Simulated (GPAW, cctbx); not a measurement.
# Cr: deformation density and structure factors from DFT

Aim: compute the bonding part of the density of Cr, find which reflections carry it, and see how it biases an ordinary refinement.

**The experiment.** Quantitative convergent-beam electron diffraction near zone axes, 10 to 20 patterns a value, Debye–Waller factors refined with them and taken out, at 100 K (X. Sang, A. Kulovits, G. Wang and J. Wiezorek, arXiv:1210.6381 (2012)). Static X-ray structure factors in e per atom, the cell's value over the absolute value of its phase sum: 110 16.33 ± 0.02, 200 13.39 ± 0.04.

The cell is fixed at the measured lattice constants. All numbers below are calculated, apart from the measured values cited.

Structure: Im-3m (no. 229), a = 2.8770 Å, b = 2.8770 Å, c = 2.8770 Å, α = 90.00°, β = 90.00°, γ = 90.00°.

```csv
atom,mult.,x,y,z
Cr1,2,0,0,0
```

## 1. The all-electron density

X-rays see the whole electron density, so the PAW density is rebuilt with its core regions. Subtracting spherical free atoms from the same code cancels the cores and leaves the deformation density Δρ, the part due to bonding.

Settings: PBE, 700 eV, 19×19×19 k-points, Fermi–Dirac width 0.05 eV; primitive cell of 1 atom.

```console
$ OMP_NUM_THREADS=1 mpirun -n 4 gpaw python run.py > gpaw.log
```

```text
|iter:   1|       0s |  -11.415986 | +0.68 |       |
|iter:   2|       1s |  -10.935153 | -1.64 | -0.50 |
|iter:   3|       1s |   -9.405555 | -0.15 | -0.55 |
...
|iter:  13|       5s |   -9.389243c| -6.70 | -5.41c|
|iter:  14|       6s |   -9.389243c| -7.15 | -6.61c|
|iter:  15|       6s |   -9.389243c| -7.56c| -5.86c|
```

```text
grid (32, 32, 32)  electrons 24.000  moved by bonding 0.415 e
deformation density beyond 0.5 A of the nuclei: max 0.071, min -0.548 e/A^3
atom        x       y       z   Voronoi charge  moment
Cr1    0.0000  0.0000  0.0000      0.000       0.00
mean inner potential of superposed free atoms 28.131 V
total magnetic moment 0.000 muB
```

Deformation density in a plane through the shortest contact of the Cr atom at the origin, in 0.01 e/Å³ (clipped at ±99); x from -1.6 to 4.1 Å, y from 2.4 down to -2.4 Å:

```text
  .   .   1   6   3   3   .   .   1   4   6   1   .   .   .   1
  . -36  -2   6   2  -8   .   . -14   3   6  -2  -8   . -47  -4
 -7 -11   1   7   5   2   0 -13  -5   5   7   4   1  -5 -12   0
  5   4   5   5   5   6   6   4   5   5   5   6   6   5   4   5
  6   7   3  -7  -6   2   4   7   6  -1 -10  -1   2   5   7   3
  2   6  -1 -32   .  -1  -3   5   5  -9 -62   .  -8   1   6   1
  2   6   2  11   .   .   1   5   5   1   .   .  11   2   6   2
  1   6   1  -8   . -62  -9   5   5  -3  -1   . -32  -1   6   2
  3   7   5   2  -1 -10  -1   6   7   4   2  -6  -7   3   7   6
  5   4   5   6   6   5   5   5   4   6   6   5   5   5   4   5
  0 -12  -5   1   4   7   5  -5 -13   0   2   5   7   1 -11  -7
 -4 -47   .  -8  -2   6   3 -14   .   .  -8   2   6  -2 -36   .
  1   .   .   .   1   6   4   1   .   .   3   3   6   1   .   .
```

Atoms in or within 0.15 Å of the plane: Cr (3.3, 2.4), Cr (2.5, 0.0), Cr (0.8, 2.4), Cr (1.7, -2.4), Cr (0.0, 0.0), Cr (-0.8, -2.4) Å. Dots mark points within about 0.45 Å of a nucleus; large values next to them are atomic features.

Along the shortest contact from the Cr atom at the map's origin, Cr–Cr at 2.49 Å, Δρ is +0.06 e/Å³ at the midpoint: little piles up between the atoms, as is usual in a metallic crystal, which this run finds. Point values carry grid noise of about 0.01 e/Å³. The run needed 15 iterations, 10 s on 4 cores of Arm Neoverse V1 (shared host), peak memory 0.63 GiB.

## 2. Structure factors

The Fourier components of Δρ, added to those of the free atoms, give the static X-ray structure factors; the Mott–Bethe relation turns them into the Fourier components V of the potential that fast electrons feel.

```text
static structure factors of the conventional cell: F in electrons, V (Mott-Bethe) in volts
   h  k  l      d  |F| table  |F| free   |F| DFT   change   |V| free  |V| DFT  change %
   0  1  1  2.0343    33.404    33.233    32.650   -0.583    11.763   12.227      3.9
   0  2  0  1.4385    27.153    27.149    26.830   -0.319     8.305    8.432      1.5
   1  2  1  1.1745    23.278    23.327    23.317   -0.010     6.551    6.554      0.0
   0  2  2  1.0172    20.656    20.729    20.754    0.025     5.431    5.426     -0.1
   0  3  1  0.9098    18.801    18.882    18.770   -0.112     4.639    4.657      0.4
```

The largest X-ray change is -0.58 e on 011, 1.8 % of |F|. For electrons V goes as (Z − F)/g², so a change of F counts against Z − F, which is small at low angle and wherever the atoms' terms cancel: |V| of 011 moves by +3.9 % (11.76 to 12.23 V) against -1.8 % in |F|. The tabulated Hartree–Fock atoms differ from the free DFT atoms by up to 0.17 e, so the choice of reference atom matters too.

Against the measurement (e per atom, the cell's value over the absolute value of its phase sum):

| hkl | measured | s.u. | free atoms | PBE | error |
| --- | --- | --- | --- | --- | --- |
| 110 | 16.33 | 0.02 | 16.616 | 16.325 | -0.005 |
| 200 | 13.39 | 0.04 | 13.575 | 13.415 | +0.025 |

R = Σ|ΔF|/ΣF goes from 1.58 % for free atoms to 0.10 % with bonding; the worst miss is 200, +0.025 e, 0.6 s.u.

## 3. The functional ladder

The same geometry is run with other functionals, to see whether the bonding signal is larger than the spread between approximations. Free atoms are LDA for LDA and PBE otherwise; meta-GGAs and hybrids keep PBE cores. Any other changed setting is in the row's label.

| run | ΔF 011 (e) | ΔF 020 (e) | ΔF 031 (e) | moved (e) | R vs measured (%) | time |
| --- | --- | --- | --- | --- | --- | --- |
| PBE | -0.583 | -0.319 | -0.112 | 0.415 | 0.10 | 10 s |
| LDA | -0.573 | -0.315 | -0.099 | 0.410 | 0.09 | 11 s |
| RPBE | -0.579 | -0.317 | -0.124 | 0.410 | 0.10 | 9.9 s |
| revPBE | -0.580 | -0.318 | -0.121 | 0.411 | 0.10 | 9.9 s |
| SCAN | -0.628 | -0.385 | -0.138 | 0.462 | 0.12 | 23 s |
| r2SCAN | -0.613 | -0.348 | -0.135 | 0.448 | 0.10 | 23 s |

At the base's settings ΔF(011) spans -0.628 to -0.573 e, a spread of 9 % of the PBE value; over the three listed reflections the spread is at most 35 %, so the sign holds and the size hangs on the functional. Against experiment the order is LDA (0.09 %), RPBE (0.10 %), revPBE (0.10 %) and PBE (0.10 %), last SCAN (0.12 %). The mean s.u. is 0.20 % on the same scale. Times are from shared hosts.

## 4. What a spherical-atom refinement makes of it

Routine crystallography fits spherical atoms. To see the bias, intensities are simulated from tabulated atoms plus the DFT change ΔF, so that bonding alone can misfit (766 reflections of the full sphere, merged to the counts below, to 0.4 Å, 1.5 % proportional noise plus counting noise, assumed isotropic U as listed, Δρ smeared by the mean U) and refined with cctbx over different ranges.

```
                   range  data      R1  GooF  U Cr1 (true 0.005)  largest shift (Å)  Δρ max, min (e/Å³)
                all data    31  0.0061  2.47              0.0049             0.0000         0.13, -0.65
low resolution, d > 0.84     5  0.0053  2.80              0.0044             0.0000         0.10, -0.14
    high order, d < 0.75    24  0.0050  2.26              0.0050             0.0000         0.24, -0.38
```

With all data GooF is 2.47, so the misfit of spherical atoms stands above the noise; the top residual peak lies 1.61 Å from Cr and 1.61 Å from Cr, between them. No U is off by more than 3 s.u. at low resolution. Symmetry fixes every coordinate, so the shifts are zero by construction.

## 5. Answer

Bonding moves 0.41 e in the primitive cell of Cr and changes the structure factors of the conventional cell in the table above by at most 0.58 e (011, 1.8 %). That takes R against the measured values from 1.58 to 0.10 %. The shortest bond, Cr–Cr, has Δρ = +0.06 e/Å³ at its midpoint, with no localised bond charge. At the base's settings ΔF(011) spans -0.628 to -0.573 e, a spread of 9 % of the PBE value; over the three listed reflections the spread is at most 35 %, so the sign holds and the size hangs on the functional. With all data GooF is 2.47, so the misfit of spherical atoms stands above the noise. Limits: static density, frozen cores, no spin–orbit coupling; chromium's antiferromagnetism is left out (no spin polarisation).

[Outputs are excerpts: Python notices, other lines and further rows are left out; steps that failed or that the build refused (PBEsol, TPSS) are not shown.]

[Logs are printed without paths, hosts, clocks, repeated set-up lines and the standing remarks that a program may print on its own settings, such as how far it seeks lower states.]
